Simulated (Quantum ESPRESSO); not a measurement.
# Carriers in WO3, part 3 of 5

Wanted: the gap, valleys, effective masses and constant-relaxation-time transport of WO3.

Quantum ESPRESSO 7.5; DFT PBEsol, scalar-relativistic, plane waves, PseudoDojo stringent norm-conserving pseudopotentials.

So far, gap on the ground-state mesh (eV): step 2 (a first look on a coarse mesh) 0.581; step 3 (relaxing the structure) 0.598. The relaxed cell has a = 3.796 Å (conventional setting).

### 4. Ground state

The self-consistent density of the unstrained cell, on which its band runs build.

Input file scf.in:

```
&CONTROL
  calculation = 'scf'
  prefix      = 'x'
  outdir      = './tmp'
  pseudo_dir  = './pseudo'
  tprnfor     = .true.
  tstress     = .true.
/
&SYSTEM
  ibrav       = 0
  nat         = 4
  ntyp        = 2
  ecutwfc     = 92.0
  occupations = 'fixed'
  nbnd        = 18
/
&ELECTRONS
  conv_thr         = 1.0d-12
  mixing_beta      = 0.7
  electron_maxstep = 100
/
ATOMIC_SPECIES
 W     183.8400  W.upf
 O      15.9990  O.upf
CELL_PARAMETERS angstrom
     3.796187789    0.000000000    0.000000000
     0.000000000    3.796187789    0.000000000
     0.000000000    0.000000000    3.796187789
ATOMIC_POSITIONS crystal
 W      0.000000000   0.000000000   0.000000000
 O      0.000000000   0.000000000   0.500000000
 O      0.000000000   0.500000000   0.000000000
 O      0.500000000   0.000000000   0.000000000
K_POINTS automatic
 8 8 8 0 0 0
```

Run with:

```sh
$ OMP_NUM_THREADS=1 mpirun -n 4 pw.x -nk 4 -in scf.in > scf.out
```

The program printed:

```text
[banner, memory and clock lines left out]
Program PWSCF v.7.5

     Message from routine setup:
     using ibrav=0 with symmetry is DISCOURAGED, use correct ibrav instead

     G-vector sticks info

     bravais-lattice index     =            0
     lattice parameter (alat)  =       7.1738  a.u.
     unit-cell volume          =     369.1813 (a.u.)^3
     number of atoms/cell      =            4
     number of atomic types    =            2
     number of electrons       =        32.00
     number of Kohn-Sham states=           18
     kinetic-energy cutoff     =      92.0000  Ry
     charge density cutoff     =     368.0000  Ry
     scf convergence threshold =      1.0E-12
     mixing beta               =       0.7000
     number of iterations used =            8  plain     mixing
     Exchange-correlation= PBESOL
                           (   1   4  10   8   0   0   0)

     celldm(1)=   7.173755  celldm(2)=   0.000000  celldm(3)=   0.000000
     celldm(4)=   0.000000  celldm(5)=   0.000000  celldm(6)=   0.000000

     crystal axes: (cart. coord. in units of alat)
               a(1) = (   1.000000   0.000000   0.000000 )
               a(2) = (   0.000000   1.000000   0.000000 )
               a(3) = (   0.000000   0.000000   1.000000 )

     reciprocal axes: (cart. coord. in units 2 pi/alat)
               b(1) = (  1.000000  0.000000  0.000000 )
               b(2) = (  0.000000  1.000000  0.000000 )
               b(3) = (  0.000000  0.000000  1.000000 )

     PseudoPot. # 1 for W  read from file:
     ./pseudo/W.upf
     Pseudo is Norm-conserving + core correction, Zval = 14.0
     Using radial grid of 1396 points,  8 beta functions with:
                l(1) =   0
                l(2) =   0
                l(3) =   1
                l(4) =   1
                l(5) =   2
                l(6) =   2
                l(7) =   3
                l(8) =   3

     PseudoPot. # 2 for O  read from file:
     ./pseudo/O.upf
     Pseudo is Norm-conserving + core correction, Zval =  6.0
     Using radial grid of  936 points,  5 beta functions with:
                l(1) =   0
                l(2) =   0
                l(3) =   1
                l(4) =   1
                l(5) =   2

     atomic species   valence    mass     pseudopotential
     W                14.00   183.84000     W ( 1.00)
     O                 6.00    15.99900     O ( 1.00)

     48 Sym. Ops., with inversion, found

   Cartesian axes

     site n.     atom                  positions (alat units)
         1        W      tau(   1) = (   0.0000000   0.0000000   0.0000000  )
         2        O      tau(   2) = (   0.0000000   0.0000000   0.5000000  )
         3        O      tau(   3) = (   0.0000000   0.5000000   0.0000000  )
         4        O      tau(   4) = (   0.5000000   0.0000000   0.0000000  )

     number of k points=    35
                       cart. coord. in units 2pi/alat
        k(    1) = (   0.0000000   0.0000000   0.0000000), wk =   0.0039062
        k(    2) = (   0.0000000   0.0000000   0.1250000), wk =   0.0234375
        k(    3) = (   0.0000000   0.0000000   0.2500000), wk =   0.0234375
        k(    4) = (   0.0000000   0.0000000   0.3750000), wk =   0.0234375
        k(    5) = (   0.0000000   0.0000000  -0.5000000), wk =   0.0117188
        k(    6) = (   0.0000000   0.1250000   0.1250000), wk =   0.0468750
        k(    7) = (   0.0000000   0.1250000   0.2500000), wk =   0.0937500
        k(    8) = (   0.0000000   0.1250000   0.3750000), wk =   0.0937500
        k(    9) = (   0.0000000   0.1250000  -0.5000000), wk =   0.0468750
        k(   10) = (   0.0000000   0.2500000   0.2500000), wk =   0.0468750
        k(   11) = (   0.0000000   0.2500000   0.3750000), wk =   0.0937500
        k(   12) = (   0.0000000   0.2500000  -0.5000000), wk =   0.0468750
        k(   13) = (   0.0000000   0.3750000   0.3750000), wk =   0.0468750
        k(   14) = (   0.0000000   0.3750000  -0.5000000), wk =   0.0468750
        k(   15) = (   0.0000000  -0.5000000  -0.5000000), wk =   0.0117188
        k(   16) = (   0.1250000   0.1250000   0.1250000), wk =   0.0312500
[...]
k(   28) = (   0.2500000   0.2500000  -0.5000000), wk =   0.0468750
        k(   29) = (   0.2500000   0.3750000   0.3750000), wk =   0.0937500
        k(   30) = (   0.2500000   0.3750000  -0.5000000), wk =   0.0937500
        k(   31) = (   0.2500000  -0.5000000  -0.5000000), wk =   0.0234375
        k(   32) = (   0.3750000   0.3750000   0.3750000), wk =   0.0312500
        k(   33) = (   0.3750000   0.3750000  -0.5000000), wk =   0.0468750
        k(   34) = (   0.3750000  -0.5000000  -0.5000000), wk =   0.0234375
        k(   35) = (  -0.5000000  -0.5000000  -0.5000000), wk =   0.0039062

     Dense  grid:    43819 G-vectors     FFT dimensions: (  45,  45,  45)

     Initial potential from superposition of free atoms

     starting charge      31.9995, renormalised to      32.0000
     Starting wfcs are   22 randomized atomic wfcs

     per-process dynamical memory:    42.4 Mb

     Self-consistent Calculation

     iteration #  1     ecut=    92.00 Ry     beta= 0.70
     Davidson diagonalization with overlap
     ethr =  1.00E-02,  avg # of iterations =  2.0

     total energy              =    -249.82996301 Ry
     estimated scf accuracy    <       1.82200754 Ry

     iteration #  2     ecut=    92.00 Ry     beta= 0.70
     Davidson diagonalization with overlap
     ethr =  5.69E-03,  avg # of iterations =  6.1

     total energy              =    -249.69363182 Ry
     estimated scf accuracy    <       6.44563402 Ry

     iteration #  3     ecut=    92.00 Ry     beta= 0.70
     Davidson diagonalization with overlap
     ethr =  5.69E-03,  avg # of iterations =  4.6

     total energy              =    -250.80410935 Ry
     estimated scf accuracy    <       0.03528096 Ry

     iteration #  4     ecut=    92.00 Ry     beta= 0.70
     Davidson diagonalization with overlap
     ethr =  1.10E-04,  avg # of iterations =  5.0

     total energy              =    -250.81567821 Ry
     estimated scf accuracy    <       0.03628713 Ry

     iteration #  5     ecut=    92.00 Ry     beta= 0.70
     Davidson diagonalization with overlap
     ethr =  1.10E-04,  avg # of iterations =  3.1

     total energy              =    -250.82567613 Ry
     estimated scf accuracy    <       0.00262753 Ry

     iteration #  6     ecut=    92.00 Ry     beta= 0.70
     Davidson diagonalization with overlap
     ethr =  8.21E-06,  avg # of iterations =  4.5

     total energy              =    -250.82515014 Ry
     estimated scf accuracy    <       0.00213066 Ry

[...]
total energy              =    -250.82557484 Ry
     estimated scf accuracy    <          9.9E-12 Ry

     iteration # 20     ecut=    92.00 Ry     beta= 0.70
     Davidson diagonalization with overlap
     ethr =  1.00E-13,  avg # of iterations =  1.0

     total energy              =    -250.82557484 Ry
     estimated scf accuracy    <          1.8E-12 Ry

     iteration # 21     ecut=    92.00 Ry     beta= 0.70
     Davidson diagonalization with overlap
     ethr =  1.00E-13,  avg # of iterations =  1.0

     total energy              =    -250.82557484 Ry
     estimated scf accuracy    <          1.8E-12 Ry

     iteration # 22     ecut=    92.00 Ry     beta= 0.70
     Davidson diagonalization with overlap
     ethr =  1.00E-13,  avg # of iterations =  1.0

     total energy              =    -250.82557484 Ry
     estimated scf accuracy    <          1.4E-12 Ry

     iteration # 23     ecut=    92.00 Ry     beta= 0.70
     Davidson diagonalization with overlap
     ethr =  1.00E-13,  avg # of iterations =  1.0

     total energy              =    -250.82557484 Ry
     estimated scf accuracy    <          1.1E-12 Ry

     iteration # 24     ecut=    92.00 Ry     beta= 0.70
     Davidson diagonalization with overlap
     ethr =  1.00E-13,  avg # of iterations =  1.0

     total energy              =    -250.82557484 Ry
     estimated scf accuracy    <          1.5E-12 Ry

     iteration # 25     ecut=    92.00 Ry     beta= 0.70
     Davidson diagonalization with overlap
     ethr =  1.00E-13,  avg # of iterations =  1.0

     End of self-consistent calculation

          k = 0.0000 0.0000 0.0000 (  5449 PWs)   bands (ev):

   -68.7094 -32.9166 -32.9166 -32.9166 -12.3316 -11.5142 -11.5142   2.9129
     2.9129   2.9129   4.8442   4.8442   4.8442   4.9834   4.9834   4.9834
     6.6334   6.6334

          k = 0.0000 0.0000 0.1250 (  5502 PWs)   bands (ev):

   -68.7093 -32.9282 -32.9160 -32.9160 -12.2544 -11.5109 -11.3983   2.3998
     2.8846   2.8846   4.3459   4.3459   4.4949   4.7984   4.9421   4.9421
     6.6416   7.3972

          k = 0.0000 0.0000 0.2500 (  5490 PWs)   bands (ev):

   -68.7091 -32.9559 -32.9147 -32.9147 -12.1269 -11.5029 -11.0163   0.9754
     2.7640   2.7640   3.6984   3.6984   3.9385   4.6900   4.9460   4.9460
     6.6617   8.6703

          k = 0.0000 0.0000 0.3750 (  5510 PWs)   bands (ev):

   -68.7089 -32.9835 -32.9134 -32.9134 -12.0541 -11.4949 -10.4963  -0.4574
     2.5430   2.5430   3.4060   3.4060   3.6457   4.5846   4.9530   4.9530
     6.6819   9.7503

          k = 0.0000 0.0000-0.5000 (  5478 PWs)   bands (ev):

   -68.7088 -32.9948 -32.9129 -32.9129 -12.0327 -11.4915 -10.2372  -1.0515
     2.4294   2.4294   3.3430   3.3430   3.5493   4.5418   4.9560   4.9560
     6.6904  10.1859

          k = 0.0000 0.1250 0.1250 (  5505 PWs)   bands (ev):

   -68.7092 -32.9277 -32.9275 -32.9155 -12.1691 -11.4443 -11.3534   2.3706
     2.3888   2.8621   3.6807   4.1763   4.5535   4.5738   4.6492   4.9308
     7.3394   7.4637

          k = 0.0000 0.1250 0.2500 (  5495 PWs)   bands (ev):

   -68.7090 -32.9554 -32.9263 -32.9142 -12.0313 -11.4099 -11.0072   0.9768
     2.2662   2.7590   2.9775   3.6158   4.1851   4.4808   4.6385   4.9339
     7.4111   8.6771

          k = 0.0000 0.1250 0.3750 (  5501 PWs)   bands (ev):

   -68.7088 -32.9829 -32.9250 -32.9129 -11.9570 -11.3985 -10.4908  -0.4550
     2.0178   2.5502   2.7303   3.3269   3.9355   4.4773   4.6539   4.8606
     7.4285   9.7541

          k = 0.0000 0.1250-0.5000 (  5488 PWs)   bands (ev):

[...]
7.4354  10.1891

          k = 0.0000 0.2500 0.2500 (  5489 PWs)   bands (ev):

[...]
8.5990   8.7653

          k = 0.0000 0.2500 0.3750 (  5487 PWs)   bands (ev):

[...]
8.6890   9.7638

          k = 0.0000 0.2500-0.5000 (  5492 PWs)   bands (ev):

[...]
8.6959  10.1968

          k = 0.0000 0.3750 0.3750 (  5498 PWs)   bands (ev):

[...]
9.7318   9.8061

          k = 0.0000 0.3750-0.5000 (  5494 PWs)   bands (ev):

[...]
9.7723  10.2047

          k = 0.0000-0.5000-0.5000 (  5472 PWs)   bands (ev):

[...]
10.2080  10.2080

          k = 0.1250 0.1250 0.1250 (  5491 PWs)   bands (ev):

[...]
7.7332   7.9141

          k = 0.1250 0.1250 0.2500 (  5493 PWs)   bands (ev):

[...]
k = 0.1250 0.1250 0.3750 (  5505 PWs)   bands (ev):

[...]
k = 0.1250 0.1250-0.5000 (  5514 PWs)   bands (ev):

[...]
k = 0.1250 0.2500 0.2500 (  5499 PWs)   bands (ev):

[...]
k = 0.1250 0.2500 0.3750 (  5494 PWs)   bands (ev):

[...]
k = 0.1250 0.2500-0.5000 (  5502 PWs)   bands (ev):

[...]
k = 0.1250 0.3750 0.3750 (  5503 PWs)   bands (ev):

[...]
k = 0.1250 0.3750-0.5000 (  5502 PWs)   bands (ev):

[...]
k = 0.1250-0.5000-0.5000 (  5492 PWs)   bands (ev):

[...]
k = 0.2500 0.2500 0.2500 (  5497 PWs)   bands (ev):

[...]
k = 0.2500 0.2500 0.3750 (  5509 PWs)   bands (ev):

[...]
k = 0.2500 0.2500-0.5000 (  5528 PWs)   bands (ev):

[...]
9.5763  10.6589

          k = 0.2500 0.3750 0.3750 (  5511 PWs)   bands (ev):

[...]
10.3123  10.4232

          k = 0.2500 0.3750-0.5000 (  5524 PWs)   bands (ev):

[...]
10.3771  10.7390

          k = 0.2500-0.5000-0.5000 (  5512 PWs)   bands (ev):

[...]
10.7486  10.7486

          k = 0.3750 0.3750 0.3750 (  5526 PWs)   bands (ev):

   -68.7079 -32.9769 -32.9766 -32.9766 -10.5565 -10.4036 -10.4036  -0.5725
    -0.5725   0.0185   0.8810   0.9357   0.9357   5.7347   5.7347   5.8419
    10.9064  11.0506

          k = 0.3750 0.3750-0.5000 (  5538 PWs)   bands (ev):

   -68.7078 -32.9880 -32.9762 -32.9761 -10.5006 -10.3986 -10.1721  -1.0730
    -0.5675  -0.0863   0.7138   0.7583   0.9313   5.7725   5.8439   5.9261
    11.0059  11.2725

          k = 0.3750-0.5000-0.5000 (  5520 PWs)   bands (ev):

   -68.7078 -32.9874 -32.9874 -32.9756 -10.4447 -10.1666 -10.1666  -1.1693
    -0.9369  -0.2299   0.5600   0.7507   0.7507   5.8869   5.8869   6.0333
    11.3221  11.3221

          k =-0.5000-0.5000-0.5000 (  5520 PWs)   bands (ev):

   -68.7077 -32.9868 -32.9868 -32.9868 -10.1611 -10.1611 -10.1611  -1.1673
    -1.1673  -0.6185   0.5750   0.5750   0.5750   6.0350   6.0350   6.0350
    11.6175  11.6175

     highest occupied, lowest unoccupied level (ev):     6.0350    6.6334

!    total energy              =    -250.82557484 Ry
     estimated scf accuracy    <          7.9E-15 Ry

     The total energy is the sum of the following terms:
     one-electron contribution =    -122.25893840 Ry
     hartree contribution      =      73.40629728 Ry
     xc contribution           =     -57.45825044 Ry
     ewald contribution        =    -144.51468328 Ry

     convergence has been achieved in  25 iterations

     Forces acting on atoms (cartesian axes, Ry/au):

     atom    1 type  1   force =     0.00000000    0.00000000    0.00000000
     atom    2 type  2   force =     0.00000000    0.00000000    0.00000000
     atom    3 type  2   force =     0.00000000    0.00000000    0.00000000
     atom    4 type  2   force =     0.00000000    0.00000000    0.00000000

     Total force =     0.000000     Total SCF correction =     0.000000

     Computing stress (Cartesian axis) and pressure

          total   stress  (Ry/bohr**3)                   (kbar)     P=        0.00
   0.00000001   0.00000000   0.00000000            0.00        0.00        0.00
   0.00000000   0.00000001   0.00000000            0.00        0.00        0.00
   0.00000000   0.00000000   0.00000001            0.00        0.00        0.00

     XML data file, charge density, pseudopotentials, collected wavefunctions
```

It took 29 s on 4 MPI ranks of Arm Neoverse V2, shared host; peak memory 0.1 GiB; 2 min of CPU time.

At this level the gap is 0.60 eV on the k-mesh of the self-consistent run, which can miss the band edges.

(Part 3 of 5 ends here.)

[Launcher and loader lines and one remark on files are left out of these logs.]

[Logs are printed without paths, hosts, clocks, repeated set-up lines and the standing remarks that a program may print on its own settings, such as how far it seeks lower states.]

[Hosts, paths, dates, database ids (printed as entryN), source tags and the programs' standing remarks are cut or masked in the printed files.]
